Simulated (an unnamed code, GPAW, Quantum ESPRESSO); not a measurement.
# HfB2: valence-band photoemission, part 4 of 8

Wanted: projected DOS of HfB2, weighted into photoemission and X-ray emission spectra, at several levels of theory.

unnamed code, Quantum ESPRESSO 7.5 and GPAW 26.7.0; DFT, PBE, plane-wave PAW, default files, scalar-relativistic (the session's first sound run).

So far. Step 2 (Self-consistent run, DOS and bands): The DOS rests on a finite mesh, so a small value at the Fermi level is uncertain. At the Fermi level the DOS is 0.26 states/eV a cell, and on the broadened curves Hf 5d holds 71 % of the total there. Step 6 (The same cell in Quantum ESPRESSO): The run ends at a pressure of 1.11 GPa.

## 7. Quantum ESPRESSO: denser mesh

Level of this step: DFT, PBE, plane waves, ultrasoft GBRV pseudopotentials, scalar-relativistic (Quantum ESPRESSO).

The levels for the density of states are solved on the fixed potential, without another SCF cycle.

nscf.in

```
&control
  calculation = 'nscf'
  prefix = 'pes'
  outdir = './tmp'
  pseudo_dir = './pp'
  verbosity = 'high'
/
&system
  ibrav = 0
  nat = 3
  ntyp = 2
  ecutwfc = 40.0
  ecutrho = 200.0
  occupations = 'smearing'
  nbnd = 19
  smearing = 'fd'
  degauss = 0.00367
/
&electrons
  conv_thr = 3e-09
  mixing_beta = 0.5
  electron_maxstep = 120
  diago_full_acc = .true.
/
ATOMIC_SPECIES
Hf 178.4900 hf_pbe_v1.uspp.F.UPF
B 10.8100 b_pbe_v1.4.uspp.F.UPF
CELL_PARAMETERS angstrom
 3.140000000 0.000000000 0.000000000
 -1.570000000 2.719319768 0.000000000
 0.000000000 0.000000000 3.480000000
ATOMIC_POSITIONS crystal
Hf 0.000000000 0.000000000 0.000000000
B 0.666666667 0.333333333 0.500000000
B 0.333333333 0.666666667 0.500000000
K_POINTS automatic
18 18 16 0 0 0
```

Launch:

```sh
$ OMP_NUM_THREADS=1 mpirun -n 4 pw.x -nk 4 -in nscf.in > nscf.out
```

Log:

```text
[banner, memory and clock lines left out]
Program PWSCF v.7.5 starts

          URL

     Atomic positions and unit cell read from directory:
     ./tmp/pes.save/

     Message from routine setup:
     using ibrav=0 with symmetry is DISCOURAGED, use correct ibrav instead

     G-vector sticks info

     bravais-lattice index     =            0
     lattice parameter (alat)  =       5.9337  a.u.
     unit-cell volume          =     200.5237 (a.u.)^3
     number of atoms/cell      =            3
     number of atomic types    =            2
     number of electrons       =        18.00
     number of Kohn-Sham states=           19
     kinetic-energy cutoff     =      40.0000  Ry
     charge density cutoff     =     200.0000  Ry
     Exchange-correlation=  SLA  PW   PBX  PBC
                           (   1   4   3   4   0   0   0)

     celldm(1)=   5.933740  celldm(2)=   0.000000  celldm(3)=   0.000000
     celldm(4)=   0.000000  celldm(5)=   0.000000  celldm(6)=   0.000000

     crystal axes: (cart. coord. in units of alat)
               a(1) = (   1.000000   0.000000   0.000000 )
               a(2) = (  -0.500000   0.866025   0.000000 )
               a(3) = (   0.000000   0.000000   1.108280 )

     reciprocal axes: (cart. coord. in units 2 pi/alat)
               b(1) = (  1.000000  0.577350 -0.000000 )
               b(2) = (  0.000000  1.154701  0.000000 )
               b(3) = (  0.000000 -0.000000  0.902299 )

     PseudoPot. # 1 for Hf read from file:
     ./pp/hf_pbe_v1.uspp.F.UPF
     Pseudo is Ultrasoft + core correction, Zval = 12.0
     Generated by new atomic code, or converted to UPF format
     Using radial grid of  921 points,  8 beta functions with:
                l(1) =   0
                l(2) =   0
                l(3) =   0
                l(4) =   1
                l(5) =   1
                l(6) =   2
                l(7) =   2
                l(8) =   3
     Q(r) pseudized with  6 coefficients,  rinner =    1.200   1.200   1.200
                                                       1.200   1.200   1.200
                                                       1.200

     PseudoPot. # 2 for B  read from file:
     ./pp/b_pbe_v1.4.uspp.F.UPF
     Pseudo is Ultrasoft + core correction, Zval =  3.0
     Generated by new atomic code, or converted to UPF format
     Using radial grid of  781 points,  4 beta functions with:
                l(1) =   0
                l(2) =   0
                l(3) =   1
                l(4) =   1
     Q(r) pseudized with  8 coefficients,  rinner =    1.100   1.100   1.100

     atomic species   valence    mass     pseudopotential
     Hf               12.00   178.49000     Hf( 1.00)
     B                 3.00    10.81000     B ( 1.00)

     24 Sym. Ops., with inversion, found

                                    s                        frac. trans.

      isym =  1     identity

 cryst.   s( 1) = (     1          0          0      )
                  (     0          1          0      )
                  (     0          0          1      )

 cart.    s( 1) = (  1.0000000 -0.0000000  0.0000000 )
                  (  0.0000000  1.0000000  0.0000000 )
                  (  0.0000000  0.0000000  1.0000000 )

      isym =  2     180 deg rotation - cart. axis [0,0,1]

 cryst.   s( 2) = (    -1          0          0      )
                  (     0         -1          0      )
                  (     0          0          1      )

 cart.    s( 2) = ( -1.0000000  0.0000000  0.0000000 )
                  (  0.0000000 -1.0000000  0.0000000 )
                  (  0.0000000  0.0000000  1.0000000 )

      isym =  3     180 deg rotation - cart. axis [0,1,0]

 cryst.   s( 3) = (    -1          0          0      )
                  (     1          1          0      )
                  (     0          0         -1      )

 cart.    s( 3) = ( -1.0000000  0.0000000  0.0000000 )
                  (  0.0000000  1.0000000  0.0000000 )
                  (  0.0000000  0.0000000 -1.0000000 )

      isym =  4     180 deg rotation - cart. axis [1,0,0]

 cryst.   s( 4) = (     1          0          0      )
                  (    -1         -1          0      )
                  (     0          0         -1      )

 cart.    s( 4) = (  1.0000000 -0.0000000  0.0000000 )
                  (  0.0000000 -1.0000000  0.0000000 )
                  (  0.0000000  0.0000000 -1.0000000 )

      isym =  5      60 deg rotation - cryst. axis [0,0,1]

 cryst.   s( 5) = (     1          1          0      )
[...]
cart.    s( 5) = (  0.5000000 -0.8660254  0.0000000 )
[...]
isym =  6      60 deg rotation - cryst. axis [0,0,-1]

 cryst.   s( 6) = (     0         -1          0      )
[...]
cart.    s( 6) = (  0.5000000  0.8660254  0.0000000 )
[...]
isym =  7     120 deg rotation - cryst. axis [0,0,1]

 cryst.   s( 7) = (     0          1          0      )
[...]
cart.    s( 7) = ( -0.5000000 -0.8660254  0.0000000 )
[...]
isym =  8     120 deg rotation - cryst. axis [0,0,-1]

 cryst.   s( 8) = (    -1         -1          0      )
[...]
cart.    s( 8) = ( -0.5000000  0.8660254  0.0000000 )
[...]
isym =  9     180 deg rotation - cryst. axis [1,-1,0]

 cryst.   s( 9) = (     0         -1          0      )
[...]
cart.    s( 9) = (  0.5000000 -0.8660254  0.0000000 )
[...]
isym = 10     180 deg rotation - cryst. axis [2,1,0]

 cryst.   s(10) = (     1          1          0      )
[...]
cart.    s(10) = (  0.5000000  0.8660254  0.0000000 )
[...]
isym = 11     180 deg rotation - cryst. axis [0,1,0]

 cryst.   s(11) = (    -1         -1          0      )
[...]
cart.    s(11) = ( -0.5000000 -0.8660254  0.0000000 )
[...]
isym = 12     180 deg rotation - cryst. axis [1,1,0]

 cryst.   s(12) = (     0          1          0      )
[...]
cart.    s(12) = ( -0.5000000  0.8660254  0.0000000 )
[...]
isym = 13     inversion

 cryst.   s(13) = (    -1          0          0      )
[...]
cart.    s(13) = ( -1.0000000  0.0000000  0.0000000 )
[...]
isym = 14     inv. 180 deg rotation - cart. axis [0,0,1]

 cryst.   s(14) = (     1          0          0      )
[...]
cart.    s(14) = (  1.0000000 -0.0000000  0.0000000 )
[...]
isym = 15     inv. 180 deg rotation - cart. axis [0,1,0]

 cryst.   s(15) = (     1          0          0      )
[...]
negative rho (up, down):  1.069E-01 0.000E+00
     Starting wfcs are   21 randomized atomic wfcs

     Band Structure Calculation
     Davidson diagonalization with overlap

     Computing kpt #:     1  of    84 on this pool

     Computing kpt #:     2  of    84 on this pool

     Computing kpt #:     3  of    84 on this pool

     Computing kpt #:     4  of    84 on this pool

     Computing kpt #:     5  of    84 on this pool

     Computing kpt #:     6  of    84 on this pool

     Computing kpt #:     7  of    84 on this pool

     Computing kpt #:     8  of    84 on this pool

     Computing kpt #:     9  of    84 on this pool

     Computing kpt #:    10  of    84 on this pool

     Computing kpt #:    11  of    84 on this pool

     Computing kpt #:    12  of    84 on this pool

     Computing kpt #:    13  of    84 on this pool

     Computing kpt #:    14  of    84 on this pool

     Computing kpt #:    15  of    84 on this pool

     Computing kpt #:    16  of    84 on this pool

[...]
Computing kpt #:    77  of    84 on this pool

     Computing kpt #:    78  of    84 on this pool

     Computing kpt #:    79  of    84 on this pool

     Computing kpt #:    80  of    84 on this pool

     Computing kpt #:    81  of    84 on this pool

     Computing kpt #:    82  of    84 on this pool

     Computing kpt #:    83  of    84 on this pool

     Computing kpt #:    84  of    84 on this pool

     ethr =  1.67E-11,  avg # of iterations = 27.2

     End of band structure calculation

          k = 0.0000 0.0000 0.0000 (   847 PWs)   bands (ev):

   -45.0729 -13.9575 -13.4689 -13.4689   2.8819  13.6267  13.7182  13.7182
    13.8364  20.6760  20.6760  21.2893  21.2893  21.6011  21.6011  21.6091
    24.3888  25.2668  32.7754

     occupation numbers
     1.0000   1.0000   1.0000   1.0000   1.0000   1.0000   1.0000   1.0000
     1.0000   0.0000   0.0000   0.0000   0.0000   0.0000   0.0000   0.0000
     0.0000   0.0000   0.0000

          k = 0.0000 0.0000 0.0564 (   847 PWs)   bands (ev):

   -45.0727 -13.9684 -13.4681 -13.4681   2.9441  12.9292  13.7572  13.7572
    14.5124  20.0946  20.0946  21.1512  21.1512  21.6116  22.2797  22.2797
    24.3701  25.4177  32.9915

     occupation numbers
     1.0000   1.0000   1.0000   1.0000   1.0000   1.0000   1.0000   1.0000
     1.0000   0.0000   0.0000   0.0000   0.0000   0.0000   0.0000   0.0000
     0.0000   0.0000   0.0000

          k = 0.0000 0.0000 0.1128 (   835 PWs)   bands (ev):

   -45.0719 -13.9990 -13.4657 -13.4657   3.1270  12.1178  13.8735  13.8735
    15.2681  19.3099  19.3099  20.7691  20.7691  21.6188  23.3535  23.3535
    24.3175  25.8581  33.6069

     occupation numbers
     1.0000   1.0000   1.0000   1.0000   1.0000   1.0000   1.0000   1.0000
     1.0000   0.0000   0.0000   0.0000   0.0000   0.0000   0.0000   0.0000
     0.0000   0.0000   0.0000

          k = 0.0000 0.0000 0.1692 (   835 PWs)   bands (ev):

   -45.0708 -14.0446 -13.4623 -13.4623   3.4199  11.2949  14.0640  14.0640
    16.0216  18.6086  18.6086  20.2170  20.2170  21.6299  24.2397  24.5244
    24.5244  26.5535  33.5951

     occupation numbers
     1.0000   1.0000   1.0000   1.0000   1.0000   1.0000   1.0000   1.0000
     1.0000   0.0000   0.0000   0.0000   0.0000   0.0000   0.0000   0.0000
     0.0000   0.0000   0.0000

          k = 0.0000 0.0000 0.2256 (   823 PWs)   bands (ev):

[...]
25.7419  27.4543  31.8566

     occupation numbers
[...]
0.0000   0.0000   0.0000

          k = 0.0000 0.0000 0.2820 (   853 PWs)   bands (ev):

[...]
26.9529  28.4959  30.2774

     occupation numbers
[...]
0.0000   0.0000   0.0000

          k = 0.0000 0.0000 0.3384 (   853 PWs)   bands (ev):

[...]
28.0689  28.9598  29.5995

     occupation numbers
[...]
0.0000   0.0000   0.0000

          k = 0.0000 0.0000 0.3948 (   860 PWs)   bands (ev):

[...]
28.9224  28.9224  30.5551

     occupation numbers
[...]
k = 0.0000 0.0000-0.4511 (   854 PWs)   bands (ev):

[...]
occupation numbers
[...]
k = 0.0000 0.0642 0.0000 (   841 PWs)   bands (ev):

[...]
occupation numbers
[...]
k = 0.0000 0.0642 0.0564 (   844 PWs)   bands (ev):

[...]
occupation numbers
[...]
k = 0.0000 0.0642 0.1128 (   840 PWs)   bands (ev):

[...]
occupation numbers
[...]
k = 0.0000 0.0642 0.1692 (   839 PWs)   bands (ev):

[...]
occupation numbers
[...]
k = 0.0000 0.0642 0.2256 (   837 PWs)   bands (ev):

[...]
occupation numbers
[...]
k = 0.0000 0.0642 0.2820 (   844 PWs)   bands (ev):

[...]
occupation numbers
[...]
k = 0.0000 0.0642 0.3384 (   855 PWs)   bands (ev):

[...]
occupation numbers
[...]
k = 0.0000 0.0642 0.3948 (   855 PWs)   bands (ev):

[...]
k = 0.0000 0.0642-0.4511 (   854 PWs)   bands (ev):

[...]
k = 0.0000 0.1283-0.4511 (   850 PWs)   bands (ev):

[...]
k = 0.0000 0.1925-0.4511 (   854 PWs)   bands (ev):

[...]
k = 0.0000 0.2566-0.4511 (   862 PWs)   bands (ev):

[...]
k = 0.0000 0.3208-0.4511 (   858 PWs)   bands (ev):

[...]
[... cut ...]
[...]
k = 0.0556 0.2245-0.4511 (   860 PWs)   bands (ev):

[...]
k = 0.0556 0.2887-0.4511 (   860 PWs)   bands (ev):

[...]
k = 0.0556 0.3528-0.4511 (   860 PWs)   bands (ev):

[...]
k = 0.0556 0.4170-0.4511 (   854 PWs)   bands (ev):

[...]
k = 0.0556 0.4811 0.1692 (   860 PWs)   bands (ev):

[...]
k = 0.0556 0.4811 0.2256 (   855 PWs)   bands (ev):

[...]
occupation numbers
[...]
k = 0.0556 0.4811 0.2820 (   857 PWs)   bands (ev):

[...]
occupation numbers
[...]
k = 0.0556 0.4811 0.3384 (   852 PWs)   bands (ev):

[...]
occupation numbers
[...]
k = 0.0556 0.4811 0.3948 (   851 PWs)   bands (ev):

[...]
occupation numbers
[...]
k = 0.0556 0.4811-0.4511 (   856 PWs)   bands (ev):

[...]
28.7455  29.2932  30.4611

     occupation numbers
[...]
0.0000   0.0000   0.0000

          k = 0.0556 0.5453 0.0000 (   863 PWs)   bands (ev):

[...]
30.2691  30.9797  32.0414

     occupation numbers
[...]
0.0000   0.0000   0.0000

          k = 0.0556 0.5453 0.0564 (   864 PWs)   bands (ev):

   -45.0236 -14.2182 -13.8329 -13.6586   6.7681   7.7350  12.5912  12.6287
    14.2330  17.9798  20.2061  21.5009  22.4854  23.4646  24.4311  27.6454
    30.0682  30.8674  31.9180

     occupation numbers
     1.0000   1.0000   1.0000   1.0000   1.0000   1.0000   1.0000   1.0000
     1.0000   0.0000   0.0000   0.0000   0.0000   0.0000   0.0000   0.0000
     0.0000   0.0000   0.0000

          k = 0.0556 0.5453 0.1128 (   865 PWs)   bands (ev):

   -45.0229 -14.2134 -13.8589 -13.6555   6.8608   7.6492  12.5006  12.7931
    14.0377  18.0372  20.2500  21.6634  22.8778  23.6840  24.4763  27.7489
    29.4264  30.6323  31.6830

     occupation numbers
     1.0000   1.0000   1.0000   1.0000   1.0000   1.0000   1.0000   1.0000
     1.0000   0.0000   0.0000   0.0000   0.0000   0.0000   0.0000   0.0000
     0.0000   0.0000   0.0000

          k = 0.0556 0.5453 0.1692 (   863 PWs)   bands
```

Hardware: 4 MPI ranks of AMD EPYC 7B13 (Zen 3), shared host.

This step gave:

```yaml
fermi_energy: 16.69 eV
```

[end of part 4 of 8]

[Logs are printed without paths, hosts, clocks, repeated set-up lines and the standing remarks that a program may print on its own settings, such as how far it seeks lower states.]

[Hosts, paths, dates, database ids (printed as entryN), source tags and the programs' standing remarks are cut or masked in the printed files.]

[Maps of the electrostatic potential energy from the unnamed code leave out the sawtooth potential of an applied field or a dipole correction, so their vacuum need not be flat; work functions include it.]

[Peak lists hold at most the 14 tallest peaks of each spectrum; further lines can be left out.]
